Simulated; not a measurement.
# Phonon-limited resistivity of TaS2 (R-3m), part 4 of 5

Question: is the lattice of TaS2 (R-3m) stable, and if so, what are its coupling constant and resistivity?

DFT PBEsol, scalar-relativistic, plane waves, PAW.

So far, coupling constant λ: step 5 (coupling and resistivity: q 2×2×2, k 6×6×6, scattering 8×8×8) 0.769. Also log mean phonon energy ħω_log (meV): step 5 14.9. The relaxed cell has a = 3.321, c = 18.419 Å (conventional setting).

### Step 7. Coupling and resistivity: Fermi–Dirac smearing of 0.25 eV (continued)

The Eliashberg function α²F has structure finer than the step of the table below, so its rows give means over 1 meV, whole bins alone (the curve runs from 0.18 to 45.9 meV). Peaks (meV: height): α²F 7.0: 1.10, 34.8: 0.290, 39.8: 0.569, 42.0: 0.616, 45.6: 0.495; Ta 7.0: 1.01; S 7.4: 0.099, 30.8: 0.240, 34.8: 0.280, 39.8: 0.563, 42.0: 0.568, 45.6: 0.491.

The Eliashberg function α²F by phonon energy; means over each step:

| phonon energy (meV) | α²F | Ta | S |
| --- | --- | --- | --- |
| 1 | 5.1e-4 | 4.0e-4 | 1.4e-4 |
| 2 | 0.00305 | 0.00226 | 7.9e-4 |
| 3 | 0.00614 | 0.00458 | 0.00154 |
| 4 | 0.0111 | 0.00850 | 0.00263 |
| 5 | 0.0319 | 0.0259 | 0.00603 |
| 6 | 0.390 | 0.347 | 0.0425 |
| 7 | 1.00 | 0.911 | 0.0895 |
| 8 | 0.838 | 0.763 | 0.0741 |
| 9 | 0.772 | 0.712 | 0.0599 |
| 10 | 0.478 | 0.438 | 0.0404 |
| 11 | 0.363 | 0.329 | 0.0344 |
| 12 | 0.306 | 0.277 | 0.0291 |
| 13 | 0.0619 | 0.0550 | 0.00683 |
| 14 | 2.2e-5 | 2.0e-5 | 3.0e-6 |
| 15 | 0 | 0 | 0 |
| 16 | 0 | 0 | 0 |
| 17 | 0 | 0 | 0 |
| 18 | 0 | 0 | 0 |
| 19 | 0 | 0 | 0 |
| 20 | 0 | 0 | 0 |
| 21 | 0 | 0 | 0 |
| 22 | 0 | 0 | 0 |
| 23 | 0 | 0 | 0 |
| 24 | 0 | 0 | 0 |
| 25 | 0 | 0 | 0 |
| 26 | 0.00775 | 0.00173 | 0.00602 |
| 27 | 0.0619 | 0.0114 | 0.0505 |
| 28 | 0.0903 | 0.0130 | 0.0773 |
| 29 | 0.108 | 0.0120 | 0.0963 |
| 30 | 0.155 | 0.0129 | 0.142 |
| 31 | 0.201 | 0.0128 | 0.188 |
| 32 | 0.161 | 0.00684 | 0.155 |
| 33 | 0.256 | 0.00625 | 0.250 |
| 34 | 0.254 | 0.00806 | 0.246 |
| 35 | 0.237 | 0.0103 | 0.227 |
| 36 | 0.176 | 0.0116 | 0.164 |
| 37 | 0.128 | 0.00850 | 0.120 |
| 38 | 0.129 | 0.00698 | 0.122 |
| 39 | 0.0781 | 8.2e-4 | 0.0773 |
| 40 | 0.322 | 0.00565 | 0.316 |
| 41 | 0.262 | 0.0152 | 0.247 |
| 42 | 0.556 | 0.0413 | 0.514 |
| 43 | 0.419 | 0.0376 | 0.381 |
| 44 | 0.293 | 0.0259 | 0.267 |
| 45 | 0.202 | 0.0110 | 0.191 |

λ by element:

| share in the modes' patterns | λ |
| --- | --- |
| Ta | 0.9593 |
| S | 0.3093 |

λ by pair of elements:

| motions of the sites of | λ |
| --- | --- |
| Ta-Ta | 1.176 |
| Ta-S | -0.4399 |
| S-S | 0.5322 |

Largest shares of lambda; single rows converge slowly. Strongest modes:

| q1 | q2 | q3 | star | branch | ħω (meV) | λ_q | half width (meV) |
| --- | --- | --- | --- | --- | --- | --- | --- |
| 0 | 0.08333 | -0.25 | 12 | 1 | 6.246 | 1.637 | 0.1754 |
| 0 | 0.08333 | 0.3333 | 12 | 1 | 6.24 | 1.624 | 0.1737 |
| 0.08333 | 0.1667 | -0.1667 | 12 | 1 | 6.286 | 1.623 | 0.1761 |
| 0.08333 | -0.25 | -0.1667 | 12 | 1 | 6.342 | 1.595 | 0.1762 |
| 0.08333 | 0.1667 | 0.4167 | 12 | 1 | 6.279 | 1.588 | 0.1719 |
| 0 | 0.25 | 0.3333 | 12 | 1 | 6.402 | 1.574 | 0.1771 |
| 0.08333 | 0.3333 | 0.4167 | 12 | 1 | 6.454 | 1.565 | 0.179 |
| 0.1667 | 0.4167 | -0.5 | 12 | 1 | 6.491 | 1.548 | 0.1791 |

300 K. Table of cumulative share of the conductivity by mean free path:

| mean free path (nm) | along x | along z |
| --- | --- | --- |
| 0.562 | 0.00257 | 0.00854 |
| 0.631 | 0.00349 | 0.00874 |
| 0.708 | 0.00433 | 0.00934 |
| 0.794 | 0.0128 | 0.0262 |
| 0.891 | 0.0583 | 0.0823 |
| 1 | 0.152 | 0.168 |
| 1.12 | 0.236 | 0.271 |
| 1.26 | 0.319 | 0.442 |
| 1.41 | 0.397 | 0.651 |
| 1.58 | 0.474 | 0.693 |
| 1.78 | 0.606 | 0.768 |
| 2.00 | 0.761 | 0.838 |
| 2.24 | 0.935 | 0.933 |
| 2.51 | 0.997 | 0.994 |

Resistivity by mesh:

| mesh | T (K) | mean rho (μΩ cm) |
| --- | --- | --- |
| 12x12x12 | 20 | 1.835 |
| 12x12x12 | 300 | 209.7 |
| 12x12x12 | 800 | 582.6 |
| 6x6x6 | 20 | 2.154 |
| 6x6x6 | 300 | 275.7 |
| 6x6x6 | 800 | 749.9 |
| 3x3x3 | 20 | 2.123 |
| 3x3x3 | 300 | 298.7 |
| 3x3x3 | 800 | 681.1 |

Rigid bands, phonons held. The density of states per spin and coupling constant by shift of the Fermi level:

| shift of the Fermi level (eV) | N (states/eV a spin) | λ |
| --- | --- | --- |
| -0.138 | 0.594 | 1.02 |
| -0.130 | 0.601 | 1.03 |
| -0.124 | 0.606 | 1.04 |
| -0.115 | 0.613 | 1.05 |
| -0.110 | 0.617 | 1.06 |
| -0.101 | 0.622 | 1.07 |
| -0.092 | 0.628 | 1.08 |
| -0.086 | 0.632 | 1.09 |
| -0.078 | 0.640 | 1.11 |
| -0.072 | 0.644 | 1.12 |
| -0.063 | 0.650 | 1.13 |
| -0.055 | 0.659 | 1.14 |
| -0.049 | 0.666 | 1.15 |
| -0.040 | 0.678 | 1.17 |
| -0.035 | 0.686 | 1.18 |
| -0.026 | 0.699 | 1.19 |
| -0.017 | 0.712 | 1.20 |
| -0.011 | 0.720 | 1.21 |
| -0.003 | 0.735 | 1.23 |
| 0.003 | 0.747 | 1.24 |
| 0.011 | 0.767 | 1.26 |
| 0.017 | 0.774 | 1.26 |
| 0.026 | 0.782 | 1.28 |
| 0.035 | 0.789 | 1.29 |
| 0.040 | 0.793 | 1.30 |
| 0.049 | 0.81 | 1.32 |
| 0.055 | 0.884 | 1.40 |
| 0.063 | 0.899 | 1.42 |
| 0.072 | 0.889 | 1.42 |
| 0.078 | 0.822 | 1.36 |
| 0.086 | 0.805 | 1.35 |
| 0.092 | 0.801 | 1.35 |
| 0.101 | 0.802 | 1.35 |
| 0.110 | 0.803 | 1.36 |
| 0.115 | 0.804 | 1.37 |
| 0.124 | 0.807 | 1.38 |
| 0.130 | 0.811 | 1.39 |
| 0.138 | 0.822 | 1.41 |

Table of share of the Fermi-level states by lambda of a state:

| lambda of a state | share of the Fermi-level states |
| --- | --- |
| 0.730 | 0.155 |
| 0.799 | 0.0054 |
| 0.868 | 0.141 |
| 0.937 | 0.0516 |
| 1.010 | 0.0245 |
| 1.070 | 0.0735 |
| 1.140 | 0.128 |
| 1.210 | 0.0471 |
| 1.280 | 0.0245 |
| 1.350 | 0.0348 |
| 1.420 | 0.0176 |
| 1.490 | 0.0217 |
| 1.560 | 0.0199 |
| 1.630 | 0.0027 |
| 1.700 | 0.0084 |
| 1.760 | 0.0072 |
| 1.830 | 0.0151 |
| 1.900 | 0.034 |
| 1.970 | 0.0668 |
| 2.040 | 0.0996 |
| 2.110 | 0.0208 |
| 2.180 | 0 |
| 2.250 | 0 |
| 2.320 | 4.0e-4 |

No LO-TO term; unit eigenvectors of the mass-weighted matrix. Modes at Γ, with each element's share of the kinetic energy:

| mode | frequency (cm⁻¹) | symmetry | Ta % | S % |
| --- | --- | --- | --- | --- |
| 1 | 0.0 | unnamed | 74 | 26 |
| 2 | 0.0 | unnamed | 74 | 26 |
| 3 | 0.0 | unnamed | 74 | 26 |
| 4 | 210.3 | Eu | 26 | 74 |
| 5 | 210.3 | Eu | 26 | 74 |
| 6 | 262.8 | Eg | 0 | 100 |
| 7 | 262.8 | Eg | 0 | 100 |
| 8 | 365.5 | unnamed | 26 | 74 |
| 9 | 365.6 | unnamed | 0 | 100 |

Displacements in mode 5 (210.3 cm⁻¹), the largest set to 1:
```
Ta1  0.00 -0.35  0.00
S2   0.00  1.00  0.00
S3   0.00  1.00  0.00
```

Displacements in mode 9 (365.6 cm⁻¹), the largest set to 1:
```
Ta1  0.00  0.00  0.00
S2   0.00  0.00 -1.00
S3   0.00  0.00  1.00
```

Harmonic. Thermo, by row:

| T (K) | F_vib (meV/atom) | S (J/mol-atom/K) | C_V (J/mol-atom/K) |
| --- | --- | --- | --- |
| 0 | 41.73 | 0 | 0 |
| 50 | 41 | 4.079 | 6.207 |
| 100 | 37.32 | 10.12 | 11.96 |
| 150 | 30.55 | 15.93 | 16.68 |
| 200 | 20.91 | 21.16 | 19.52 |
| 250 | 8.74 | 25.71 | 21.2 |
| 300 | -5.64 | 29.67 | 22.22 |
| 350 | -21.93 | 33.15 | 22.89 |
| 400 | -39.93 | 36.24 | 23.34 |
| 450 | -59.43 | 39.01 | 23.66 |
| 500 | -80.31 | 41.51 | 23.9 |
| 550 | -102.4 | 43.8 | 24.07 |
| 600 | -125.7 | 45.9 | 24.21 |
| 650 | -150 | 47.84 | 24.31 |
| 700 | -175.2 | 49.65 | 24.4 |
| 750 | -201.4 | 51.33 | 24.47 |
| 800 | -228.4 | 52.91 | 24.52 |
| 850 | -256.2 | 54.4 | 24.57 |
| 900 | -284.8 | 55.81 | 24.61 |
| 950 | -314.1 | 57.14 | 24.64 |
| 1000 | -344 | 58.4 | 24.67 |

Some states were left unconverged by the eigensolver. By its own test the run is not converged in the mesh. λ = 1.27 and 210 μΩ cm at 300 K, against 0.769 and 139 in the run with q 2×2×2, k 6×6×6, scattering 8×8×8 (+65.1 % and +50.5 %). N(E_F) moves by +12.8 % and the coupling-weighted phonon energy by -19.7 %; λ goes as N/ω², which would give +74.8 % if the matrix elements stayed. The run's own test puts 34 % between its two finest meshes on the component of the resistivity at 300 K that moves most. A wide smearing, an electronic temperature of thousands of kelvin, holds the lattice stable and may only mask the instability.

### Step 8. Couplings from displaced supercells: supercell 2×2×2, k 10×10×10, scattering 12×12×12

Displaced supercells give the couplings at their own wavevectors under any functional, without linear response.

Input file input.yaml:

```yaml
crystal:
  lattice:
    - [1.6604594015, 0.9586666824, 6.1395837912]
    - [-1.6604594015, 0.9586666824, 6.1395837912]
    - [0.0, -1.9173333648, 6.1395837912]
  atoms:
    - { symbol: Ta, position: [0.0, 0.0, 0.0] }
    - { symbol: S, position: [0.2497989852, 0.2497989852, 0.2497989852] }
    - { symbol: S, position: [0.7502010148, 0.7502010148, 0.7502010148] }
kpoints:
  mp_grid: { grid: [10, 10, 10] }
hamiltonian:
  xc: pbesol
scf:
  occupations: { method: methfessel_paxton, width: 0.2 }
output:
  eigenvalues: true
phonons:
  method: fd
  supercell: [2, 2, 2]
  temperatures: { t_max: 1000, t_step: 50 }
  qpath:
    path:
      - [[0.0, 0.0, 0.0], [0.5, 0.5, 0.5], [0.81707911, 0.18292089, 0.5]]
      - [[0.5, -0.18292089, 0.18292089], [0.5, 0.0, 0.0], [0.0, 0.0, 0.0], [0.34146044, -0.34146044, 0.0]]
      - [[0.65853956, 0.0, 0.34146044], [0.5, 0.0, 0.5], [0.0, 0.0, 0.0]]
    npoints: 10
  commensurate_couplings: { mesh: [12, 12, 12] }
```

Launch:

```console
dft run input.yaml --threads 4 --pin off --max-ram 10240MiB --backend cpu --events-out ev --progress --plain --runs-dir out
```

Numbers of over 12 decimals in the logs are rounded to 6 here.

The program printed:

```text
[...]
Crystal: 24 atoms, lattice volume = 469.111 Å³
Basis set: ecut = 420 eV, 9185 PW (Γ), exchange–correlation on 180×180×180 points (8 copies of the dense FFT grid, shifted against one another)
Bands: 136, of which v1, the nominal top of the filled ones, is band 100 counted from 1 (99 counted from 0)
Symmetry: 96 space group operations
k-points: 19 of 125
[...]
SCF iter   1: F=—  HF=-92636.516970 eV  |F-HF|=—  |Δ(HF+E_count)|=         —  Δρ=1.68e-8  dr2=1.46e-12  ethr=1.00e-12  ⟨swp⟩=3.0  Hψ=6391  notcnv=0
[...]
SCF iter   2: F=-92636.516970 eV  HF=-92636.516970 eV  |F-HF|=1.46e-11  |Δ(HF+E_count)|=  2.91e-11  S|Δr|=    0.00e0  Δρ=8.76e-9  dr2=1.23e-12  ethr=1.00e-12  ⟨swp⟩=3.0  Hψ=5685  notcnv=0
SCF 1 converged in 2 iterations: F = -92636.516970 eV  dr2 = 1.23e-12
[...]
Crystal: 3 atoms, lattice volume = 58.639 Å³
Basis set: ecut = 420 eV, 1179 PW (Γ), exchange–correlation on 90×90×90 points (8 copies of the dense FFT grid, shifted against one another)
Bands: 17, of which v1, the nominal top of the filled ones, is band 13 counted from 1 (12 counted from 0)
Symmetry: 12 space group operations
k-points: 116 of 1000
[...]
SCF iter   1: F=—  HF=-11579.572036 eV  |F-HF|=—  |Δ(HF+E_count)|=         —  Δρ=5.83e-3  dr2=3.61e-2  ethr=1.77e-3  ⟨swp⟩=5.0  Hψ=10645  notcnv=0
[...]
SCF iter   8: F=-11579.564621 eV  HF=-11579.564621 eV  |F-HF|=3.64e-12  |Δ(HF+E_count)|=  5.28e-11  S|Δr|=    0.00e0  Δρ=8.20e-8  dr2=3.45e-12  ethr=1.00e-12  ⟨swp⟩=2.8  Hψ=4080  notcnv=0
SCF 2 converged in 8 iterations: F = -11579.564621 eV  dr2 = 3.45e-12
[...]
Symmetry: 2 space group operations
k-points: 39 of 125 (time reversal used)
[...]
SCF iter   7: F=-92636.516929 eV  HF=-92636.516929 eV  |F-HF|=4.37e-11  |Δ(HF+E_count)|=    0.00e0  S|Δr|=    0.00e0  Δρ=3.21e-8  dr2=2.63e-12  ethr=1.00e-12  ⟨swp⟩=6.0  Hψ=22721  notcnv=0
SCF 3 converged in 7 iterations: F = -92636.516929 eV  dr2 = 2.63e-12
[...]
SCF iter   7: F=-92636.516959 eV  HF=-92636.516959 eV  |F-HF|=1.46e-11  |Δ(HF+E_count)|=    0.00e0  S|Δr|=    0.00e0  Δρ=2.26e-8  dr2=2.74e-12  ethr=1.00e-12  ⟨swp⟩=5.9  Hψ=21188  notcnv=0
SCF 4 converged in 7 iterations: F = -92636.516959 eV  dr2 = 2.74e-12
[...]
SCF iter   5: F=-92636.516917 eV  HF=-92636.516917 eV  |F-HF|=0.00e0  |Δ(HF+E_count)|=  2.91e-11  S|Δr|=    0.00e0  Δρ=9.85e-9  dr2=1.02e-12  ethr=1.00e-12  ⟨swp⟩=4.8  Hψ=21393  notcnv=0
SCF 5 converged in 5 iterations: F = -92636.516917 eV  dr2 = 1.02e-12
[...]
SCF converged after 2 iterations
[...]
Free energy (F): -92636.516970 eV
[...]
Internal energy: -92636.536211 eV  (E = F + TS)
E sigma→0 (E₀):  -92636.521781 eV
Entropy (-TS):   0.019240 eV (0.802 meV/atom)
Fermi energy:    10.032739 eV
[...]
--- Forces (eV/Å), atoms counted from 1 ---
  atom   1  Ta    -0.00000000    -0.00000000     0.00000000
  atom   2  S      0.00000000    -0.00000000     0.01432356
  atom   3  S     -0.00000000     0.00000000    -0.01432356
  atom   4  Ta    -0.00000000     0.00000000    -0.00000000
  atom   5  S     -0.00000000     0.00000000     0.01432356
  atom   6  S     -0.00000000     0.00000000    -0.01432356
  atom   7  Ta     0.00000000    -0.00000000    -0.00000000
  atom   8  S      0.00000000    -0.00000000     0.01432356
  atom   9  S     -0.00000000     0.00000000    -0.01432356
  atom  10  Ta     0.00000000     0.00000000     0.00000000
  atom  11  S      0.00000000    -0.00000000     0.01432356
  atom  12  S      0.00000000     0.00000000    -0.01432356
  atom  13  Ta    -0.00000000    -0.00000000    -0.00000000
  atom  14  S     -0.00000000    -0.00000000     0.01432356
  atom  15  S     -0.00000000     0.00000000    -0.01432356
  atom  16  Ta    -0.00000000     0.00000000    -0.00000000
  atom  17  S     -0.00000000    -0.00000000     0.01432356
  atom  18  S     -0.00000000     0.00000000    -0.01432356
  atom  19  Ta    -0.00000000    -0.00000000     0.00000000
  atom  20  S     -0.00000000    -0.00000000     0.01432356
  atom  21  S      0.00000000    -0.00000000    -0.01432356
  atom  22  Ta     0.00000000    -0.00000000    -0.00000000
  atom  23  S     -0.00000000    -0.00000000     0.01432356
  atom  24  S     -0.00000000     0.00000000    -0.01432356
  max |Σ_I F_I| component: 3.12e-17 eV/Å
--- Band table (eV; the first three rows and the last of 19) ---
  k-point 0: bands = [... 96 lower, 9.0861, 9.0861, 9.4426, 9.4426, 9.5548, 9.5548, 10.0754, 10.2476, ... 32 higher]
  k-point 1: bands = [... 96 lower, 8.9608, 9.1511, 9.4852, 9.4852, 9.7673, 9.7673, 10.0601, 10.3213, ... 32 higher]
  k-point 2: bands = [... 96 lower, 9.2886, 9.3593, 9.7385, 9.8866, 10.5158, 10.5158, 10.5830, 10.5830, ... 32 higher]
  k-point 18: bands = [... 96 lower, 8.9595, 9.1899, 9.5755, 9.5755, 9.6977, 9.6977, 10.2071, 10.3431, ... 32 higher]
--- Phonons: 3 displaced members + reference (amplitude 0.0025 Å, Σ member SCF iterations 19) ---
  symmetry images taken by strict's conditions (phonons.symmetry_images: auto; settled by the electron–phonon couplings asked for (phonons.commensurate_couplings))
  ASR residual: 1.744e-4 → 0.000e0 eV/Å²; symmetrization residual: 1.242e-4 eV/Å²
  largest component of a force at the reference: 1.4e-2 eV/Å
  ASR residual per site (eV/Å²): 1.74e-4 2.22e-5 2.22e-5
  Γ frequencies (cm⁻¹): 0.00 0.00 0.00 221.58 221.58 269.77 269.77 372.50 373.00
[...]
--- Electron–phonon couplings at the supercell's wavevectors ---
  state of the undisplaced supercell: not shown to be the lowest
  width 0.149 eV: 0.5553 states/eV per spin and cell of the deck; 2.9 effective pairs of levels carry the sum of the wavevector with the fewest (too few for a mean over the Fermi surface: type a denser kpoints.mp_grid, or phonons.commensurate_couplings.mesh where the run serves it)
[...]
the sum of the mean-square elements of a wavevector's modes changes by up to 32 % from one width to the next
  largest symmetry spillage (the part of a state that a symmetry operation carries out of the states read, times the state's relative weight): 3.8e-15; largest part of a state at the Fermi level at other wavevectors: 3.1e-15; largest part that the displaced supercells' bands leave out of one (if empty, times its weight): 1.8e-6; largest element of a rigid motion over the largest of one site's: 4.6e-15
--- Electron–phonon couplings at the supercell's wavevectors, on the mesh [12, 12, 12] ---
  state of the deck's cell: not shown to be the lowest (behind its own solve no lower one is searched for)
  the Fermi level of this mesh's own levels, counted from the SCF's: 0.0609 eV
[...]
```

It took 2.8 min on 4 threads of Arm Neoverse V2, shared host; peak memory 3.5 GiB; 11 min of CPU time.

Numbers from this step:

```yaml
zero_point_energy: 0.1302 eV/cell
highest_frequency_solved_or_plainly_interpolated: 381.3 cm⁻¹
debye_temperature_second_moment: 475 K
```

(Part 4 of 5 ends here.)

[Logs are printed without paths, hosts, clocks, repeated set-up lines and the standing remarks that a program may print on its own settings, such as how far it seeks lower states.]

[Hosts, paths, dates, database ids (printed as entryN), source tags and the programs' standing remarks are cut or masked in the printed files.]
